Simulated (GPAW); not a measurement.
## AlGaN2 (P-4m2): changed settings of a GW run in GPAW

A base run on AlGaN2 (P-4m2), then changed inputs.

Program: GPAW 26.7.0. Level of theory: LDA and many-body steps on it, plane waves. Results are calculated unless marked as measured.

Most raw output is cut from this account.

### Step 1. The starting structure

Symmetry: P-4m2, No. 115, tetragonal system. Conventional cell: a = 3.141 Å, b = 3.141 Å, c = 4.424 Å, α = 90.00°, β = 90.00°, γ = 90.00°. Al has 4 N at 1.89 Å nearest. Nearest to Ga lie 4 N at 1.95 Å. Nearest to N lie 2 Al at 1.89 Å and 2 Ga at 1.95 Å. Farther neighbours and most contacts between anions are not listed.

Structure file:

```cif
data_structure
_symmetry_space_group_name_H-M 'P 1'
_symmetry_Int_Tables_number 1
_cell_length_a 3.1409
_cell_length_b 3.1409
_cell_length_c 4.4238
_cell_angle_alpha 90.000
_cell_angle_beta 90.000
_cell_angle_gamma 90.000
_cell_volume 43.64
loop_
_atom_site_label
_atom_site_type_symbol
_atom_site_fract_x
_atom_site_fract_y
_atom_site_fract_z
_atom_site_occupancy
Al1 Al 0.50000 0.50000 0.50000 1
Ga2 Ga 0.00000 0.00000 0.00000 1
N3 N 0.50000 0.00000 0.73826 1
N4 N 0.00000 0.50000 0.26174 1
```

The cell and positions are those that the Materials Project relaxed with its own functionals (PBE, PBE+U or r2SCAN), kept fixed.

### Step 2. Base

This step: GPAW 26.7.0; G0W0 on LDA, plane waves, PAW.

Now the one-shot GW correction: screening in the RPA, then the self-energy of the levels asked for.

run.py reads:

```python
import json
import numpy as np
from gpaw.mpi import world
from gpaw.response.g0w0 import G0W0

gw = G0W0('full.gpw',
    filename='gw',
    kpts=[0],
    bands=(6, 10),
    ecut=60,
    nbands=46,
    integrate_gamma='WS',
    ppa=True)
gw.calculate()
res = {mode: {k: v for k, v in r.items() if k != 'sigma_eskwn'}
       for mode, r in gw.all_results.items()}

if world.rank == 0:
    with open('result.json', 'w') as f:
        json.dump(res, f, default=lambda x: x.tolist())
```

Launch:

```sh
$ mpirun -n 4 gpaw python run.py
```

Elapsed: 12 s, on 4 MPI ranks of Arm Neoverse V2, shared host; peak memory 1.1 GiB.

This step gave:

```
G0W0 gap on the points computed              : 4.177 eV
least direct G0W0 gap on the computed points : 4.177 eV
Z at the valence top                         : 0.7943
Z at the conduction bottom                   : 0.8237
starting gap on the mesh                     : 2.933 eV
k of the valence top                         : 0, 0, 0
k of the conduction bottom                   : 0, 0, 0
```

The gap on the mesh goes from 2.93 eV to 4.18 eV, a correction of +1.24 eV.

### Step 3. Fit frequency of the plasmon pole

Changes to run.py since step 2:

```diff
@@ -9,6 +9,7 @@
     bands=(6, 10),
-    ecut=60,
-    nbands=46,
+    ecut=80,
+    nbands=70,
     integrate_gamma='WS',
-    ppa=True)
+    ppa=True,
+    E0=5.0)
 gw.calculate()
```

Launch:

```sh
$ mpirun -n 4 gpaw python run.py
```

Elapsed: 16 s, on 4 MPI ranks; peak memory 1.2 GiB.

Numbers from this step:

| Item | Value |
| --- | --- |
| G0W0 gap on the points computed | 4.250 eV |
| least direct G0W0 gap on the computed points | 4.250 eV |
| Z at the valence top | 0.7630 |
| Z at the conduction bottom | 0.7960 |
| starting gap on the mesh | 2.933 eV |
| k of the valence top | 0, 0, 0 |
| k of the conduction bottom | 0, 0, 0 |

Against G0W0 in GPAW (4×4×4 mesh, 46 bands, screening to 60 eV, Godby-Needs plasmon pole), the gap moves by +0.073 eV.

### Step 4. Unknown treatment of q = 0

Changes to run.py since step 3:

```diff
@@ -11,5 +11,4 @@
     nbands=70,
-    integrate_gamma='WS',
-    ppa=True,
-    E0=5.0)
+    integrate_gamma='analytic',
+    ppa=True)
 gw.calculate()
```

Launch:

```sh
$ mpirun -n 4 gpaw python run.py
```

The job ended after 11 s (4 MPI ranks; peak memory 0.49 GiB).

The run stopped with an error after 11 s.

The fault put into this input: unknown treatment of q = 0.

### Step 5. Side by side

Times are wall times on 4 MPI ranks of Arm Neoverse V2, shared host, good to a factor of about two.

```csv
run,mesh,bands,screening cutoff (eV),DFT gap (eV),gap on the mesh (eV),direct (eV),time
base,4×4×4,46,60,2.933,4.177,4.177,12 s
fit frequency of the plasmon pole,4×4×4,70,80,2.933,4.250,4.250,16 s
```

### Step 6. What came out

```
base                              : 4.177 eV
fit frequency of the plasmon pole : 4.250 eV
known limits                      : not at the basis limit; no spin-orbit coupling; coarse k mesh
```

**Reading.** Fit frequency of the plasmon pole: +0.073 eV against base (keys changed: ecut_chi, nbands and E0; the shift is their joint effect). Bands and cutoff are finite, so the gap is not at the basis limit. The miss can reach some tenths of an eV and take either sign; the mesh is an error of its own. These stock PAW sets were not made for GW; the filled d or f shell of Ga lies in the frozen core, which bears on start and correction. In the G0W0 runs levels were corrected at 1 k point alone, so a gap called «on the mesh» is the least over those, and an edge elsewhere would be missed. The 4×4×4 mesh is coarse for this cell, which bears on the long-range parts of exchange and screening. The many-body steps are scalar-relativistic: spin-orbit coupling is not in them.

[Paths, hosts, dates, memory and timing lines, banners, echoed tables and standing remarks are left out of the program output.]

[Logs are printed without paths, hosts, clocks, repeated set-up lines and the standing remarks that a program may print on its own settings, such as how far it seeks lower states.]

[Runs of the session that timed out or met a known fault of the program may be left out.]

[Hosts, paths, dates, database ids (printed as entryN), source tags and the programs' standing remarks are cut or masked in the printed files.]
